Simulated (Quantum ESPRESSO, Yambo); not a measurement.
# MgF2 (Sellaite): G0W0 in Yambo against the bands, part 2 of 2

How does the gap of MgF2 (Sellaite) converge in the bands?

Yambo 5.3.0; PBE and many-body steps on it, plane waves. Known limits of the many-body steps: not at the basis limit; coarse k mesh.

So far. Step 4 (92 bands): Against the run before, the gap moves by −0.204 eV.

### Step 5. 150 bands

Level of this step: G0W0 on PBE, plane waves, norm-conserving pseudopotentials (Yambo).

Input file gw4.in:

```
HF_and_locXC
gw0
dyson
ppa
em1d
rim_cut
RandQpts= 1000000
RandGvec= 1 RL
EXXRLvcs= 76 Ry
VXCRLvcs= 304 Ry
Chimod= "HARTREE"
% BndsRnXp
 1 | 150 |
%
NGsBlkXp= 9 Ry
% LongDrXp
 1 | 1 | 1 |
%
% GbndRnge
 1 | 150 |
%
DysSolver= "n"
ExtendOut
PPAPntXp= 27.21138 eV
% QPkrange
 1 | 1 | 23 | 26 |
%
```

Launch:

```console
OMP_NUM_THREADS=2 mpirun -n 4 yambo -F gw4.in -J gw4 -C gw4 > gw4.log
```

What it wrote:

```text
 Yambo, version 5.3.0

 [02] CORE Variables Setup
 =========================

  [... cell, symmetries and grids as in the set-up ...]

  [02.05] Energies & Occupations
  ==============================

  [X] === General ===
  [X] Electronic Temperature                        :  0.000000  0.000000 [eV K]
  [X] Bosonic    Temperature                        :  0.000000  0.000000 [eV K]
  [X] Finite Temperature mode                       : no
  [X] El. density                                   :  0.73525E+24 [cm-3]
[...]
Sx RL components                                 :   4937

   QP @ state[ 1 ] K range                          :  1  1
   QP @ state[ 1 ] b range                          :  23  26
   GF energies kind                                 : Perdew, Burke & Ernzerhof(X)+Perdew, Burke & Ernzerhof(C)
   GF WF`s kind                                     : Perdew, Burke & Ernzerhof(X)+Perdew, Burke & Ernzerhof(C)
   Xs energies kind                                 : Perdew, Burke & Ernzerhof(X)+Perdew, Burke & Ernzerhof(C)
   Xs WF`s kind                                     : Perdew, Burke & Ernzerhof(X)+Perdew, Burke & Ernzerhof(C)

 [11] Game Over & Game summary
```

This step gave:

| Quantity | Value |
| --- | --- |
| G0W0 gap on the points computed | 11.11 eV |
| starting gap on the mesh | 7.151 eV |
| k of the valence top | 0, 0, 0 |
| k of the conduction bottom | 0, 0, 0 |
| least direct G0W0 gap on the computed points | 11.11 eV |

Against the run before, the gap moves by −0.058 eV.

### Step 6. 218 bands

Input file gw5.in:

```
HF_and_locXC
gw0
dyson
ppa
em1d
rim_cut
RandQpts= 1000000
RandGvec= 1 RL
EXXRLvcs= 76 Ry
VXCRLvcs= 304 Ry
Chimod= "HARTREE"
% BndsRnXp
 1 | 218 |
%
NGsBlkXp= 9 Ry
% LongDrXp
 1 | 1 | 1 |
%
% GbndRnge
 1 | 218 |
%
DysSolver= "n"
ExtendOut
PPAPntXp= 27.21138 eV
% QPkrange
 1 | 1 | 23 | 26 |
%
```

Launch:

```console
OMP_NUM_THREADS=2 mpirun -n 4 yambo -F gw5.in -J gw5 -C gw5 > gw5.log
```

What it wrote:

```text
 Yambo, version 5.3.0

 [02] CORE Variables Setup
 =========================

  [... cell, symmetries and grids as in the set-up ...]

  [02.05] Energies & Occupations
  ==============================

  [X] === General ===
  [X] Electronic Temperature                        :  0.000000  0.000000 [eV K]
  [X] Bosonic    Temperature                        :  0.000000  0.000000 [eV K]
  [X] Finite Temperature mode                       : no
  [X] El. density                                   :  0.73525E+24 [cm-3]
[...]
Sx RL components                                 :   4937

   QP @ state[ 1 ] K range                          :  1  1
   QP @ state[ 1 ] b range                          :  23  26
   GF energies kind                                 : Perdew, Burke & Ernzerhof(X)+Perdew, Burke & Ernzerhof(C)
   GF WF`s kind                                     : Perdew, Burke & Ernzerhof(X)+Perdew, Burke & Ernzerhof(C)
   Xs energies kind                                 : Perdew, Burke & Ernzerhof(X)+Perdew, Burke & Ernzerhof(C)
   Xs WF`s kind                                     : Perdew, Burke & Ernzerhof(X)+Perdew, Burke & Ernzerhof(C)

 [11] Game Over & Game summary
```

This step gave:

```yaml
g0w0_gap_on_the_points_computed: 11.11 eV
starting_gap_on_the_mesh: 7.151 eV
k_of_the_valence_top: 0, 0, 0
k_of_the_conduction_bottom: 0, 0, 0
least_direct_g0w0_gap_on_the_computed_points: 11.11 eV
```

Against the run before, the gap moves by +0.003 eV.

### Step 7. 296 bands

Input file gw6.in:

```
HF_and_locXC
gw0
dyson
ppa
em1d
rim_cut
RandQpts= 1000000
RandGvec= 1 RL
EXXRLvcs= 76 Ry
VXCRLvcs= 304 Ry
Chimod= "HARTREE"
% BndsRnXp
 1 | 296 |
%
NGsBlkXp= 9 Ry
% LongDrXp
 1 | 1 | 1 |
%
% GbndRnge
 1 | 296 |
%
DysSolver= "n"
ExtendOut
PPAPntXp= 27.21138 eV
% QPkrange
 1 | 1 | 23 | 26 |
%
```

Launch:

```console
OMP_NUM_THREADS=2 mpirun -n 4 yambo -F gw6.in -J gw6 -C gw6 > gw6.log
```

What it wrote:

```text
 Yambo, version 5.3.0

 [02] CORE Variables Setup
 =========================

  [... cell, symmetries and grids as in the set-up ...]

  [02.05] Energies & Occupations
  ==============================

  [X] === General ===
  [X] Electronic Temperature                        :  0.000000  0.000000 [eV K]
  [X] Bosonic    Temperature                        :  0.000000  0.000000 [eV K]
  [X] Finite Temperature mode                       : no
  [X] El. density                                   :  0.73525E+24 [cm-3]
[...]
Sx RL components                                 :   4937

   QP @ state[ 1 ] K range                          :  1  1
   QP @ state[ 1 ] b range                          :  23  26
   GF energies kind                                 : Perdew, Burke & Ernzerhof(X)+Perdew, Burke & Ernzerhof(C)
   GF WF`s kind                                     : Perdew, Burke & Ernzerhof(X)+Perdew, Burke & Ernzerhof(C)
   Xs energies kind                                 : Perdew, Burke & Ernzerhof(X)+Perdew, Burke & Ernzerhof(C)
   Xs WF`s kind                                     : Perdew, Burke & Ernzerhof(X)+Perdew, Burke & Ernzerhof(C)

 [11] Game Over & Game summary
```

Numbers from this step:

```
G0W0 gap on the points computed              : 11.12 eV
starting gap on the mesh                     : 7.151 eV
k of the valence top                         : 0, 0, 0
k of the conduction bottom                   : 0, 0, 0
least direct G0W0 gap on the computed points : 11.12 eV
```

Against the run before, the gap moves by +0.012 eV.

### Step 8. The runs together

| run | mesh | bands | screening cutoff (eV) | DFT gap (eV) | gap on the mesh (eV) | direct (eV) |
| --- | --- | --- | --- | --- | --- | --- |
| 39 bands | 4×4×4 | 39 | 122.5 | 7.151 | 11.955 | 11.955 |
| 58 bands | 4×4×4 | 58 | 122.5 | 7.151 | 11.368 | 11.368 |
| 92 bands | 4×4×4 | 92 | 122.5 | 7.151 | 11.164 | 11.164 |
| 150 bands | 4×4×4 | 150 | 122.5 | 7.151 | 11.106 | 11.106 |
| 218 bands | 4×4×4 | 218 | 122.5 | 7.151 | 11.109 | 11.109 |
| 296 bands | 4×4×4 | 296 | 122.5 | 7.151 | 11.122 | 11.122 |

### Step 9. Outcome

```
39 bands     : 11.955 eV
58 bands     : 11.368 eV
92 bands     : 11.164 eV
150 bands    : 11.106 eV
218 bands    : 11.109 eV
296 bands    : 11.122 eV
known limits : not at the basis limit; coarse k mesh
```

In words: The setting moved: bands. From 39 bands to 296 bands the gap moves by −0.83 eV. The last step still moves it by +0.012 eV. Bands and screening cutoff are coupled, so a series along one setting does not show full convergence. Bands and cutoff are finite, so the gap is not at the basis limit. The miss can reach some tenths of an eV and take either sign; the mesh is an error of its own. In the G0W0 runs levels were corrected at 1 k point alone, so a gap called «on the mesh» is the least over those, and an edge elsewhere would be missed. The 4×4×4 mesh is coarse for this cell, which bears on the long-range parts of exchange and screening.

[Paths, hosts, dates, memory and timing lines, banners, echoed tables and standing remarks are left out of the program output.]

[Logs are printed without paths, hosts, clocks, repeated set-up lines and the standing remarks that a program may print on its own settings, such as how far it seeks lower states.]

[Runs of the session that timed out or met a known fault of the program may be left out.]

[Hosts, paths, dates, database ids (printed as entryN), source tags and the programs' standing remarks are cut or masked in the printed files.]

[This study's Quantum ESPRESSO runs used version 7.5.]
